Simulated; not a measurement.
# What other settings do to the phonons of H (Cmce, 4 atoms in the cell)

Which inputs matter for the phonons of H (Cmce, 4 atoms in the cell), and which break the run?

Method: DFT PBEsol, scalar-relativistic, plane waves, PAW.

## (1) The starting structure

Symmetry: Cmce, No. 64, orthorhombic system. The conventional cell has a = 5.132 Å, b = 4.608 Å, c = 4.611 Å, α = 90.00°, β = 90.00°, γ = 90.00°. H has 1 H at 0.76 Å nearest.

## (2) Modes at Γ

The cell comes from relaxations at this level that are not shown. The zone centre comes first: it holds the modes that light can see, as far as symmetry allows. The response to a homogeneous field gives the Born charges and the dielectric tensor, and its change with displacement the Raman tensors.

File input.yaml:

```yaml
crystal:
  lattice:
    - [2.5660881208, -2.303937772, 0.0]
    - [2.5660881208, 2.303937772, 0.0]
    - [0.0, 0.0, 4.6114171972]
  atoms:
    - { symbol: H, position: [0.9412888192, 0.0587111808, 0.0577974234] }
    - { symbol: H, position: [0.4412888192, 0.5587111808, 0.4422025766] }
    - { symbol: H, position: [0.5587111808, 0.4412888192, 0.5577974234] }
    - { symbol: H, position: [0.0587111808, 0.9412888192, 0.9422025766] }
kpoints:
  mp_grid: { grid: [6, 6, 6] }
hamiltonian:
  xc: pbesol
scf:
  occupations: { method: fixed }
output:
  eigenvalues: true
phonons:
  method: dfpt
  dielectric: true
  rigid_motions: translations
  raman: true
```

The run is started by

```sh
dft run input.yaml --threads 4 --pin off --max-ram 7168MiB --backend cpu --events-out ev --progress --plain --runs-dir out
```

Numbers of over 12 decimals in the logs are rounded to 6 here.

The program printed:

```text
Engine: dft, aarch64-unknown-linux-gnu
Pseudopotentials: kind: paw
Pseudopotential: H, paw, valence charge 1, recommended cutoff 420 eV (normal), H.paw
Functional definition: PBEsol
  exchange = pbesol_x
  correlation = pbesol_c
Crystal: 4 atoms, lattice volume = 54.526 Å³
Basis set: ecut = 420 eV, 1081 PW (Γ), exchange–correlation on 48×48×64 points (8 copies of the dense FFT grid, shifted against one another)
Bands: 6, of which v1, the nominal top of the filled ones, is band 2 counted from 1 (1 counted from 0)
Symmetry: 8 space group operations
k-points: 112 of 216 (irreducible under 1 space group operation, time reversal used)
Non-local potential: H, projectors of the file, l = 0: 2, l = 1: 1
PAW form: soft (Blöchl's): semilocal exchange-correlation on the pseudo side does not see the compensation charge
PAW one-centre angular grid: H, 110 points (default); XC on 64 Gauss nodes
Initial density: superposition of atomic densities (neutral atoms: chi_scale 0, normalization atom), corrected by the library's trained network
Initial wavefunctions: pseudopotential atomic-orbital guess
Functional: x = pbesol(κ = 0.804, μ = 0.123457), c = pbesol(β = 0.046)
SCF iter   1: F=—  HF=-62.470370 eV  |F-HF|=—  |Δ(HF+E_count)|=         —  Δρ=3.66e-3  dr2=5.06e-3  ethr=1.77e-3  ⟨swp⟩=3.1  Hψ=4298  notcnv=0  defer=200
preconditioner: auto → none  [insulator: Δε(μ)=9.021 eV  Ē_g=12.703 eV  n_scr=2 (ndim 8)  ℏωp=10.1 eV  f_vac=0.032  ε∞_Penn≈1.6]
SCF iter   2: F=—  HF=-62.469574 eV  |F-HF|=—  |Δ(HF+E_count)|=   7.96e-4  Δρ=1.30e-3  dr2=6.03e-4  ethr=1.26e-4  ⟨swp⟩=1.0  Hψ=1571  notcnv=0  defer=198
SCF iter   3: F=—  HF=-62.469648 eV  |F-HF|=—  |Δ(HF+E_count)|=   7.31e-5  Δρ=7.64e-5  dr2=1.29e-6  ethr=1.51e-5  ⟨swp⟩=3.0  Hψ=1118  notcnv=0  defer=224
SCF iter   4: F=—  HF=-62.469657 eV  |F-HF|=—  |Δ(HF+E_count)|=   9.50e-6  Δρ=9.80e-6  dr2=2.26e-8  ethr=3.22e-8  ⟨swp⟩=2.0  Hψ=896  notcnv=0
SCF iter   5: F=—  HF=-62.469657 eV  |F-HF|=—  |Δ(HF+E_count)|=   1.88e-8  Δρ=7.57e-7  dr2=1.16e-10  ethr=5.65e-10  ⟨swp⟩=2.1  Hψ=891  notcnv=0
SCF iter   6: F=-62.469657 eV  HF=-62.469657 eV  |F-HF|=4.76e-13  |Δ(HF+E_count)|=  6.54e-10  Δρ=6.99e-8  dr2=1.99e-12  ethr=2.50e-12  ⟨swp⟩=5.9  Hψ=3323  notcnv=0
SCF 1 converged in 6 iterations: F = -62.469657 eV  dr2 = 1.99e-12
  greatest PAW one-centre occupation: 0.364 electrons in one spin orbital (limit 2), on the H atom at site 3 (counted from 0), in its partial waves of l = 0
NSCF: frozen V_eff on 2 k-points
DFPT response loops at Γ: preconditioner auto → none (the input reference at scf.mixing.eps_inf says where Resta's filter doesn't serve); β = 0.50; Broyden in place of MSR1
── the response to a field inside a basis, on 6×6×6 k-points: an SCF that follows is theirs, and a resumed run solves both again ──
Bands: 3, of which v1, the nominal top of the filled ones, is band 2 counted from 1 (1 counted from 0)
k-points: 36 of 216
Initial density: handed on by an earlier stage of this run
Initial wavefunctions: pseudopotential atomic-orbital guess (no wavefunctions were taken with the density)
Eigensolver: Dense (36 Hₖ)
SCF iter   1: F=—  HF=-62.471613 eV  |F-HF|=—  |Δ(HF+E_count)|=         —  Δρ=3.12e-4  dr2=1.16e-5  ethr=1.00e-1
preconditioner: auto → none  [insulator: Δε(μ)=9.267 eV  Ē_g=10.677 eV  n_scr=2 (ndim 8)  ℏωp=10.1 eV  f_vac=0.027  ε∞_Penn≈1.9]
SCF iter   2: F=—  HF=-62.471619 eV  |F-HF|=—  |Δ(HF+E_count)|=   5.59e-6  Δρ=1.48e-4  dr2=2.27e-6  ethr=2.91e-7
SCF iter   3: F=—  HF=-62.471621 eV  |F-HF|=—  |Δ(HF+E_count)|=   2.55e-6  Δρ=1.24e-5  dr2=1.98e-8  ethr=5.67e-8
SCF iter   4: F=-62.471621 eV  HF=-62.471621 eV  |F-HF|=6.71e-12  |Δ(HF+E_count)|=   3.17e-8  Δρ=1.04e-7  dr2=1.97e-12  ethr=4.95e-10
SCF 1 converged in 4 iterations: F = -62.471621 eV  dr2 = 1.97e-12
DFPT response loops at Γ: mixed as the last ones told, above
DFPT response loops at Γ: mixed as the last ones told, above
DFPT response loops at Γ: mixed as the last ones told, above
SCF converged after 6 iterations
Free energy (F): -62.469657 eV
Harris-Foulkes:  -62.469657 eV  (|F-HF|=4.76e-13)
Internal energy: -62.469657 eV  (E = F + TS)
E sigma→0 (E₀):  -62.469657 eV
Fermi energy:    -8.244856 eV
--- Per-component energies (eV) ---
  E_band       = -35.247507
  E_kinetic    = 52.561551
  E_local      = -91.151555  (includes V_loc(G=0)·N_el)
  E_nonlocal   = 6.514549
  E_hartree    = 21.708586
  E_xc         = -33.923299
  E_vxc        = -43.947630  (∫ρ·V_xc dr)
  E_paw        = -2.088746  (= ΣΔE_a)
  E_vpaw       = -2.636844  (= ΣTr[D̂ρ^β])
  E_aug_tail   = -0.004740  (compensation charges beyond the density's cutoff)
  E_ewald      = -16.086003
  E_smearing   = -0.000000  (= −TS)
  E_closure    = 0.000000  (closes the sum)
  Σ components = -62.469657   (vs F -62.469657, Δ=0.00e0)
--- Band table (eV; the first three rows and the last of 112) ---
  k-point 0: bands = ["-10.0174", "-8.2541", "1.9410", "4.6138", "5.3610", "7.0479"]
  k-point 1: bands = ["-9.9160", "-8.3926", "1.9474", "4.0609", "5.8186", "7.6241"]
  k-point 2: bands = ["-9.6289", "-8.7535", "2.0981", "3.2350", "6.5535", "8.3368"]
  k-point 111: bands = ["-8.4410", "-8.4410", "3.0234", "3.0234", "3.9418", "3.9418"]
--- Phonons (Γ-DFPT): 3 representative perturbations + reference, on 112 of 216 k-points (Σ response iterations 11) ---
  k mesh reduced under 1 symmetry operation, with k and −k counted as one. Each operation leaves every solved perturbation unchanged. A smaller set is not considered because the run solves the response to a homogeneous field
  ASR residual: 3.957e-5 → 0.000e0 eV/Å²; symmetrization residual: 1.274e-7 eV/Å²
  ASR residual per site (eV/Å²): 3.96e-5 3.96e-5 3.96e-5 3.96e-5
  Γ frequencies (cm⁻¹): 0.00 0.00 0.00 87.06 87.75 109.75 127.82 130.76 190.87 255.09 4220.58 4234.36
  ε∞ (high-frequency dielectric tensor):
        1.411176     0.000000     0.000000
        0.000000     1.503290     0.000000
        0.000000     0.000000     1.502796
  ε⁰ (static dielectric tensor: ions relaxed, cell fixed):
        1.411176    -0.000000    -0.000000
       -0.000000     1.539024     0.000000
       -0.000000     0.000000     1.547118
  ε⁰ − ε∞ (ionic part):
        0.000000    -0.000000    -0.000000
       -0.000000     0.035734     0.000000
       -0.000000     0.000000     0.044322
  softest optical mode at Γ: 87.06 cm⁻¹; the repairs (sum rule, projections) moved no ω² at Γ by more than (3.35 cm⁻¹)²
  Born effective charges Z* (e; rows j = field, columns β = displacement):
    site 0:
         0.00000    0.00000   -0.00000
        -0.00000    0.00000    0.01277
        -0.00000    0.01221    0.00000
    site 1:
         0.00000    0.00000    0.00000
        -0.00000    0.00000   -0.01277
        -0.00000   -0.01221    0.00000
    site 2:
         0.00000    0.00000    0.00000
         0.00000    0.00000   -0.01277
        -0.00000   -0.01221    0.00000
    site 3:
         0.00000    0.00000   -0.00000
         0.00000    0.00000    0.01277
         0.00000    0.01221    0.00000
  Z* charge neutrality: 1.697e-5 e pre-enforcement
  k-mesh period / interband length: 20.7 Å / 0.66 Å = 31.33 at k = (0.0000, -0.5000, -0.5000), direct gap 9.608 eV — 14 or more, which is no proof of convergence
  Raman tensors (in the event stream and the table raman_tensors.tsv): an entry may err by 9.1e-3 Å², one of the second-order susceptibility by 1.2e-21 pm/V (basis, points and sum rule); their sum over the sites missed zero by 6.661e-16 Å² ahead of its enforcement
  optical modes at Γ without the LO–TO term, one row a degenerate level:
      ω (cm⁻¹)  modes    IR ((D/Å)²/amu)  static Raman (Å⁴/amu)  depolarisation
         87.06      1             0.0000                 0.0000               —
         87.75      1             0.0000                11.2073           0.750
        109.75      1             0.0136                 0.0000               —
        127.82      1             0.0149                 0.0000               —
        130.76      1             0.0000                19.7903           0.750
        190.87      1             0.0000                11.8421           0.750
        255.09      1             0.0000                 0.0000               —
       4220.58      1             0.0000               647.1221           0.012
       4234.36      1             0.0000                38.5216           0.750
  optical modes at Γ + LO–TO along q̂ = [1.0000, 0.0000, 0.0000]:
      ω (cm⁻¹)  modes    IR ((D/Å)²/amu)  static Raman (Å⁴/amu)  depolarisation
         87.06      1             0.0000                 0.0000               —
         87.75      1             0.0000                11.2073           0.750
        109.75      1             0.0136                 0.0000               —
        127.82      1             0.0149                 0.0000               —
        130.76      1             0.0000                19.7903           0.750
        190.87      1             0.0000                11.8421           0.750
        255.09      1             0.0000                 0.0000               —
       4220.58      1             0.0000               647.1221           0.012
       4234.36      1             0.0000                38.5216           0.750
  optical modes at Γ + LO–TO along q̂ = [0.0000, 1.0000, 0.0000]:
      ω (cm⁻¹)  modes    IR ((D/Å)²/amu)  static Raman (Å⁴/amu)  depolarisation
         87.06      1             0.0000                 0.0000               —
         87.75      1             0.0000                11.2073           0.750
        109.75      1             0.0136                 0.0000               —
        129.33      1             0.0149                 0.0000               —
        130.76      1             0.0000                19.7903           0.750
        190.87      1             0.0000                11.8421           0.750
        255.09      1             0.0000                 0.0000               —
       4220.58      1             0.0000               647.1221           0.012
       4234.36      1             0.0000                38.5216           0.750
  optical modes at Γ + LO–TO along q̂ = [0.0000, 0.0000, 1.0000]:
      ω (cm⁻¹)  modes    IR ((D/Å)²/amu)  static Raman (Å⁴/amu)  depolarisation
         87.06      1             0.0000                 0.0000               —
         87.75      1             0.0000                11.2073           0.750
        111.35      1             0.0136                 0.0000               —
        127.82      1             0.0149                 0.0000               —
        130.76      1             0.0000                19.7903           0.750
        190.87      1             0.0000                11.8421           0.750
        255.09      1             0.0000                 0.0000               —
       4220.58      1             0.0000               647.1221           0.012
       4234.36      1             0.0000                38.5216           0.750
```

It took 10 s on 4 threads of Arm Neoverse V2, shared host; peak memory 0.49 GiB.

A gap read on the k-mesh alone can miss the band edges.

This step gave:

```
gap on the k-mesh                                       : 9.091 eV
volume per atom                                         : 13.63 Å³
sum-rule residual before enforcement                    : 3.96e-5 eV/Å²
miss of the charge sum rule                             : 1.70e-5 e
point group                                             : mmm
highest optical mode at the zone centre (no LO-TO term) : 4234 cm⁻¹
lowest optical zone-centre mode                         : 87.06 cm⁻¹
mean high-frequency dielectric constant                 : 1.472
largest Born charge (third of the trace)                : 0 e
mean static dielectric constant                         : 1.499
top of the zone-centre spectrum with the field          : 4234 cm⁻¹
```

Patterns of degenerate modes are one choice out of their space. Modes at Γ:

```tsv
mode	frequency (cm⁻¹)	symmetry
1	0.0	acoustic
2	0.0	acoustic
3	0.0	acoustic
4	87.1	Au
5	87.8	B1g
6	109.8	B1u
7	127.8	B2u
8	130.8	Ag
9	190.9	B2g
10	255.1	B3g
11	4220.6	Ag
12	4234.4	B3g
```

Displacements in mode 4 (87.1 cm⁻¹), the largest set to 1:
```
H1   1.00  0.00  0.00
H2  -1.00  0.00  0.00
H3  -1.00  0.00  0.00
H4   1.00  0.00  0.00
```

Displacements in mode 9 (190.9 cm⁻¹), the largest set to 1:
```
H1  -1.00  0.00  0.00
H2   1.00  0.00  0.00
H3  -1.00  0.00  0.00
H4   1.00  0.00  0.00
```

Before it was imposed, the acoustic sum rule was missed by 4.0e-5 eV/Å² and the charge sum rule by 1.7e-5 e. Small misses are needed for a sound result but don't prove that mesh and cutoff are converged. The lowest optical mode is real, 87.1 cm⁻¹.

## (3) The dispersion

Stability and thermal properties need the whole zone. Linear response on a 2×2×2 q mesh gives force constants as far as a supercell of that size would, and the tensors from the zone-centre run are typed in so that the long-range dipole term is interpolated apart.

input.yaml, the sections that differ from step 2:

```yaml
phonons:
  method: dfpt
  qmesh: [2, 2, 2]
  temperatures: { t_max: 1000, t_step: 50 }
  qpath:
    path:
      - [[0.0, 0.0, 0.0], [0.5, 0.5, 0.0], [0.45152938, 0.54847062, 0.0]]
      - [[-0.45152938, 0.45152938, 0.0], [0.0, 0.0, 0.0], [0.0, 0.0, 0.5], [-0.45152938, 0.45152938, 0.5]]
      - [[0.45152938, 0.54847062, 0.5], [0.5, 0.5, 0.5], [0.5, 0.5, 0.0]]
      - [[0.0, 0.0, 0.0], [0.0, 0.5, 0.0], [0.0, 0.5, 0.5], [0.0, 0.0, 0.5], [0.5, 0.5, 0.5]]
    npoints: 10
  non_analytic_term:
    high_frequency_dielectric_tensor: [[1.4112, 0.0, 0.0], [0.0, 1.5033, 0.0], [0.0, 0.0, 1.5028]]
    born_effective_charges:
      - { species: H, tensor: [[0.0, 0.0, 0.0], [0.0, 0.0, 0.0128], [0.0, 0.0122, 0.0]] }
      - { species: H, tensor: [[0.0, 0.0, 0.0], [0.0, 0.0, -0.0128], [0.0, -0.0122, 0.0]] }
      - { species: H, tensor: [[0.0, 0.0, 0.0], [0.0, 0.0, -0.0128], [0.0, -0.0122, 0.0]] }
      - { species: H, tensor: [[0.0, 0.0, 0.0], [0.0, 0.0, 0.0128], [0.0, 0.0122, 0.0]] }
    source: "zone-centre run at this cell"
# crystal, kpoints, hamiltonian, scf, output: as in step 2
```

The program printed:

```text
Warning: phonons: the dynamical matrix that this run interpolates holds no multipole term above the dipole-dipole one, and a site of this crystal is no centre of inversion, so its interpolated transverse optical and acoustic branches and sound speeds can stay off near Gamma, and the density of states and the thermodynamics with them. What a run solves at a wave vector of phonons.qpoints, Gamma apart, where the deck admits one, is free of this, and under fd what a larger phonons.supercell samples
[...]
Crystal: 4 atoms, lattice volume = 54.526 Å³
Basis set: ecut = 420 eV, 1081 PW (Γ), exchange–correlation on 48×48×64 points (8 copies of the dense FFT grid, shifted against one another)
Bands: 6, of which v1, the nominal top of the filled ones, is band 2 counted from 1 (1 counted from 0)
Symmetry: 8 space group operations
k-points: 52 of 216
[...]
SCF iter   1: F=—  HF=-62.470370 eV  |F-HF|=—  |Δ(HF+E_count)|=         —  Δρ=3.66e-3  dr2=5.06e-3  ethr=1.77e-3  ⟨swp⟩=3.2  Hψ=2002  notcnv=0  defer=89
[...]
SCF iter   6: F=-62.469657 eV  HF=-62.469657 eV  |F-HF|=4.55e-13  |Δ(HF+E_count)|=  6.45e-10  Δρ=6.96e-8  dr2=1.97e-12  ethr=1.00e-12  ⟨swp⟩=5.9  Hψ=1503  notcnv=0
SCF 1 converged in 6 iterations: F = -62.469657 eV  dr2 = 1.97e-12
[...]
NSCF: frozen V_eff on 52 k-points
[...]
DFPT response loops at q = (0, 0, 0) (fractional): preconditioner auto → none (the input reference at scf.mixing.eps_inf says where Resta's filter doesn't serve); β = 0.50; Broyden in place of MSR1
[...]
SCF converged after 6 iterations
Free energy (F): -62.469657 eV
[...]
Internal energy: -62.469657 eV  (E = F + TS)
E sigma→0 (E₀):  -62.469657 eV
Fermi energy:    -8.244856 eV
[...]
--- Band table (eV; the first three rows and the last of 52) ---
[...]
--- Phonons (Γ-DFPT): 3 representative perturbations + reference (Σ response iterations 11) ---
  ASR residual: 3.963e-5 → 0.000e0 eV/Å²; symmetrization residual: 1.233e-7 eV/Å²
  ASR residual per site (eV/Å²): 3.96e-5 3.96e-5 3.96e-5 3.96e-5
[...]
--- Phonons (arbitrary-q DFPT): 6 irreducible q on the 2×2×2 mesh ---
  q = [0.0000, 0.0000, 0.0000] (star 1, of the zone-centre solve; hermiticity 1.46e-8, symmetrization 1.48e-15): -0.00 -0.00 0.00 87.06 87.75 109.75 127.82 130.76 190.87 255.09 4220.58 4234.36
  q = [0.0000, 0.0000, -0.5000] (star 1, 3 solved perturbations on 68 of 216 k-point pairs; hermiticity 1.81e-7, symmetrization 9.05e-8): 60.85 60.85 79.36 79.36 88.76 88.76 149.94 149.94 197.07 197.07 4227.62 4227.62
[...]
sum rule: each row above includes the acoustic sum rule's correction from the zone centre's row sums; it moved no ω² by more than (3.29 cm⁻¹)²
  mesh force constants: q→R imaginary residual 4.58e-17; ASR residual 3.963e-5 → 0.000e0 eV/Å²; symmetrization residual 3.553e-15 eV/Å²
  interpolated dispersion: 115 rows × 12 modes
  density of states and harmonic sums: on the 18×18×14 q-mesh, interpolated from the force constants of a 2×2×2 supercell (with the dipole–dipole term of supplied tensors)
  largest difference from the sums on the solved wave vectors: F 1.25e-1 eV, S 1.54e-4 and C_V 3.47e-5 eV/K
  zero-point energy: 0.592943 eV/cell   skipped modes (ω ≤ 0): 140, of them read as no rigid motion or as one in doubt: 137 (1.700e-1 modes/cell left out, lowest -66.98 cm⁻¹)   left out of the sums: 1.42e-2 of the cell's modes: C_V's classical limit lies that fraction below 3 k_B per atom; for a crystal, a wire or a layer, F and S can be off by more, and a phonons.interpolated_qmesh denser along its periods is the remedy for the sampling
```

The job ended after 5.7 s (4 threads; peak memory 0.38 GiB).

Numbers from this step:

```
lowest frequency on the path                            : -66.98 cm⁻¹
highest frequency on the path or at a solved wavevector : 4236 cm⁻¹
lowest mode on the q mesh (acoustic modes at Γ apart)   : -66.98 cm⁻¹
```

Frequencies (cm⁻¹) solved at each irreducible wavevector; negative means imaginary. Frequencies by wavevector, by row:

```tsv
q in reciprocal lattice units	star	mode 1	mode 2	mode 3	mode 4	mode 10	mode 11	mode 12
0 0 0	1	0	0	0	87.1	255.1	4221	4234
0 0 -0.5	1	60.9	60.9	79.4	79.4	197.1	4228	4228
0 -0.5 0	2	64	64	89.6	89.6	187.3	4229	4229
0 -0.5 -0.5	2	61.3	61.3	68.8	68.8	182.2	4230	4230
-0.5 -0.5 0	1	-67	70.5	73.4	79.7	255	4226	4236
-0.5 -0.5 -0.5	1	75.7	75.7	92.7	92.7	184.1	4231	4231
```

Symmetry leaves 6 wavevectors to solve. The lowest mode among them, the acoustic zeros apart, lies at q = (-0.5, -0.5, 0) and is imaginary, 67.0i cm⁻¹, so the energy falls along it.

## (4) Test: Raman by displacements

The change under test: Raman by displacements. Against the base run the input also has its own field response in place of the typed tensors and a cap on SCF iterations.

input.yaml, the sections that differ from step 3:

```yaml
scf:
  occupations: { method: fixed }
  max_iter: 90
phonons:
  method: fd
  dielectric: true
  rigid_motions: translations
  supercell: [1, 1, 1]
  raman: true
# crystal, kpoints, hamiltonian, output: as in step 3
```

The program printed:

```text
Error: invalid value for `phonons.raman`: set with method: fd — Raman tensors are formed of the response to a field inside a basis, which finite displacements do not solve; remove raman or use method: dfpt
```

Wall time 0.01 s (4 threads); peak memory 0.19 GiB.

The program refused the input before any cycle.

The program's message: “Error: invalid value for `phonons.raman`: set with method: fd — Raman tensors are formed of the response to a field inside a basis, which finite displacements do not solve; remove raman or use method: …”

The fault put into the input: Raman tensors asked of finite displacements.

(Part 1 of 2 ends here.)

[Logs are printed without paths, hosts, clocks, repeated set-up lines and the standing remarks that a program may print on its own settings, such as how far it seeks lower states.]

[Hosts, paths, dates, database ids (printed as entryN), source tags and the programs' standing remarks are cut or masked in the printed files.]
